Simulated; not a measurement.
# SnPbSe2 (model structure): what the settings do to the optical spectrum, part 2 of 2

Settings are changed, step by step, from a base run on SnPbSe2 (model structure). The structure is a model built here, which may or may not match a known phase.

DFT, PBE, plane-wave PAW, default files, scalar-relativistic, independent-particle optical response without local fields.

So far. Step 4 (Spin-orbit coupling): The static polarisability goes from 9.81 to 11.8 Å and the least direct gap goes from 1.08 to 0.813 eV, at 5.1 times the base run's time. Step 5 (Settings drawn wide): The static polarisability stays at 9.81 Å, the least direct gap stays at 1.08 eV, the onset stays at 1.08 eV and the strongest peak stays at 2.67 eV, at about the same cost.

## Step 7: Biaxial strain, x -4.0 %, y -4.0 % (continued)

The runs together, line E ∥ x. Table of absorbance of the free sheet, E ∥ x by photon energy; read off at these points:

```tsv
photon energy (eV)	base run (%)	biaxial strain, x -4.0 %, y -4.0 % (%)
0.50	0	6.8e-4
1.00	0.928	3.64
1.50	4.85	5.56
2.00	18.1	16.5
2.50	21.4	23.8
2.60	22.5	24.8
2.65	23.0	24.8
3.00	16.8	18.2
3.50	12.1	13.0
4.00	8.45	10.2
4.50	6.72	7.98
5.00	6.22	7.60
5.50	3.99	5.92
6.00	4.20	4.44
6.50	6.49	8.60
7.00	5.18	6.77
7.50	7.78	7.53
7.90	11.2	8.83
8.00	10.8	9.84
8.50	6.61	8.11
9.00	5.53	5.97
9.50	5.99	4.69
10.00	4.67	4.88
10.50	5.06	4.32
11.00	4.62	4.12
11.50	3.82	4.00
12.00	3.81	3.35
12.50	2.89	3.17
13.00	2.49	2.73
13.50	2.31	2.19
14.00	2.06	2.10
14.50	1.78	1.83
15.00	1.72	1.75
15.50	1.79	1.58
16.00	1.58	1.55
16.50	1.80	1.50
17.00	1.85	1.47
17.50	1.55	1.45
18.00	1.59	1.79
18.50	2.67	2.34
19.00	2.34	2.66
19.50	2.17	2.21
20.00	2.11	2.21
```

The static polarisability goes from 9.81 to 12.1 Å, the least direct gap goes from 1.08 to 0.886 eV, the onset goes from 1.08 to 0.886 eV and the strongest peak goes from 2.67 to 2.62 eV, at about the same cost.

## Step 8: Line width, 0.03 eV

The broadening is typed; it stands in for lifetimes and for the finite mesh, and it sets peak heights.

The input, input.yaml:

```yaml
crystal:
  lattice:
    - [4.4219654778, 0.0, 0.0]
    - [0.0, 4.3492158504, 0.0]
    - [0.0, 0.0, 29.8923350315]
  atoms:
    - { symbol: Pb, position: [0.5462503405, 0.5, 0.3652667928] }
    - { symbol: Sn, position: [0.0243251871, 0.0, 0.2726846687] }
    - { symbol: Se, position: [0.0697162839, 0.0, 0.3642026929] }
    - { symbol: Se, position: [0.5830918686, 0.5, 0.2716472652] }
  periodic: [true, true, false]
kpoints:
  mp_grid: { grid: [6, 6, 1] }
scf:
  occupations: { method: fixed }
hamiltonian:
  xc: pbe
  pseudopotentials: { kind: paw }
output:
  optics:
    e_range: [0, 20]
    de: 0.05
    sigma: 0.03
    nscf_kmesh: { grid: [12, 12, 1] }
    bands: { spectra_wanted_up_to: 20 }
```

Launch:

```sh
$ dft run input.yaml --threads 4 --pin off --max-ram 8192MiB --backend cpu --events-out ev --progress --plain --runs-dir out
```

Numbers of over 12 decimals in the logs are rounded to 6 here.

What it wrote:

```text
[...]
Crystal: 4 atoms, lattice volume = 574.892 Å³
Basis set: ecut = 420 eV, 11307 PW (Γ)
Bands: 36, of which v1, the nominal top of the filled ones, is band 30 counted from 1 (29 counted from 0)
[...]
k-points: 16 of 36 (time reversal used)
[...]
SCF 1 converged in 13 iterations: F = -28870.542667 eV  dr2 = 1.84e-12
[...]
SCF converged after 13 iterations
Free energy (F): -28870.542667 eV
[...]
Fermi energy:    -4.435073 eV
[...]
(head of the table of spectra)
# eps_inf(xx yy zz) = 5.111907 5.225925 2.493848
# eps_inf_bands = all
# eps_inf_summed_bands(xx yy zz) = 5.097750 5.211764 2.479953
# eps_inf_completed(xx yy zz) = 5.111907 5.225925 2.493848
# k_sum = mesh_cells
# eps2_relative_error = 0.0013
# eps_inf_relative_error = 0.0040
# f_sum_n_eff(xx yy zz) = 33.316837 33.317984 33.501715 of n_electrons = 60.000000
# f_sum_n_eff_momentum_only(xx yy zz) = 23.819872 23.824969 23.875129
# n_bands = 198
# n_bands_set_by = photon_energy
# valid_up_to_ev = 28.712634
# evaluated_top_ev = 76.700000
# all_electron_strengths = true
# band_completion = completed
# lanczos_steps = 4
# wanted_up_to_ev = 20.000000
# change_inside_cells = 0.0001 (estimated)
```

Elapsed: 4.3 min, on 4 threads of Intel Xeon 6975P-C (Granite Rapids), shared host; peak memory 4.4 GiB; 15 min of CPU time.

Numbers from this step:

| Property | Result |
| --- | --- |
| static polarisability along x | 9.781 Å |
| onset (0.5 % absorbance, or the direct gap if higher) | 1.080 eV |
| strongest absorbance peak | 2.700 eV |
| peak absorbance | 27.00 % |
| least direct gap on the mesh | 1.080 eV |
| bands summed | 198 |
| spectra valid up to | 28.71 eV |
| program's estimate of the k-sum error in Im epsilon | 0.13 % |
| electrons in the f-sum | 33.32 |

The absorbance of the free sheet, E ∥ x has structure finer than the step of the table below, so its rows give means over 0.5 eV, whole bins alone (the curve runs from 0 to 20 eV). Peaks (eV: height): base run 2.65: 23.0, 7.90: 11.2; line width, 0.03 eV 1.95: 25.4, 2.30: 23.9, 2.70: 27.0, 3.15: 19.8, 6.40: 7.93, 7.95: 12.4.

The runs together, line E ∥ x. The absorbance of the free sheet, E ∥ x by photon energy; means over each step:

```tsv
photon energy (eV)	base run (%)	line width, 0.03 eV (%)
0.5	2.5e-4	0
1.0	1.43	1.42
1.5	5.19	4.88
2.0	16.3	16.1
2.5	21.6	22.1
3.0	18.0	17.8
3.5	12.4	12.1
4.0	8.52	8.52
4.5	6.74	6.71
5.0	5.98	5.99
5.5	4.11	4.04
6.0	4.34	4.24
6.5	6.37	6.46
7.0	5.75	5.61
7.5	8.08	8.02
8.0	10.3	10.6
8.5	6.79	6.65
9.0	5.57	5.49
9.5	5.70	5.77
10.0	4.76	4.72
10.5	4.94	5.00
11.0	4.60	4.59
11.5	3.82	3.77
12.0	3.66	3.69
12.5	3.05	3.00
13.0	2.63	2.65
13.5	2.30	2.31
14.0	2.05	2.05
14.5	1.78	1.77
15.0	1.76	1.76
15.5	1.79	1.81
16.0	1.64	1.62
16.5	1.77	1.77
17.0	1.75	1.76
17.5	1.54	1.54
18.0	1.70	1.63
18.5	2.44	2.52
19.0	2.24	2.23
19.5	2.19	2.17
```

The static polarisability goes from 9.81 to 9.78 Å, the least direct gap stays at 1.08 eV, the onset stays at 1.08 eV and the strongest peak goes from 2.67 to 2.70 eV, at about the same cost.

## Step 9: The ladder

Missteps, static runs and runs along another axis are left out of this table.

Times are for 4 threads of Intel Xeon 6975P-C (Granite Rapids), shared host. The runs compared:

```tsv
no.	run	static polarisability along x (Å)	least direct gap on the mesh (eV)	time	memory (GiB)
1	spectrum	9.805	1.080	4.5 min	4.6
2	spin-orbit coupling (k not converged)	11.81	0.8126	23 min	7.2
3	settings drawn wide	9.805	1.080	4.4 min	4.6
4	biaxial strain, x -4.0 %, y -4.0 %	12.06	0.8859	3.9 min	4.2
5	line width, 0.03 eV	9.781	1.080	4.3 min	4.4
```

## Step 10: Summary of results

```yaml
static_polarisability_along_x: 9.81 Å
onset_0p5_absorbance_or_the_direct_gap_if_higher: 1.08 eV
strongest_absorbance_peak: 2.67 eV
peak_absorbance: 23.0 %
```

The static polarisability, missteps apart, moves most in “biaxial strain, x -4.0 %, y -4.0 %” (+23 %) and “spin-orbit coupling” (+20 %). It changes by under 1 % in “line width, 0.03 eV” and “settings drawn wide”. Lines 0.15 eV wide carry a tail of absorption under the direct gap, past the threshold already at 0.95 eV. Across the runs of step 9 the static polarisability along x runs from 9.78 Å (line width, 0.03 eV) to 12.1 Å (biaxial strain, x -4.0 %, y -4.0 %), while the wall time spans a factor of 5.8. Excitons and phonon-assisted transitions are missing, and so are local fields; PBE gaps are as a rule too small, which pulls the onset down and the polarisability up, while the missing spin-orbit coupling works the other way with such heavy atoms. In the base run ε includes the program's bounded estimate of what the bands above those summed add. Spin-orbit coupling is left out of the base run although heavy atoms are present. In the base run the cell is 29.9 Å high, and the in-plane polarisability is (ε − 1) times that height over 4π; a run in another cell uses its own height.

[Logs are printed without paths, hosts, clocks, repeated set-up lines and the standing remarks that a program may print on its own settings, such as how far it seeks lower states.]

[Hosts, paths, dates, database ids (printed as entryN), source tags and the programs' standing remarks are cut or masked in the printed files.]
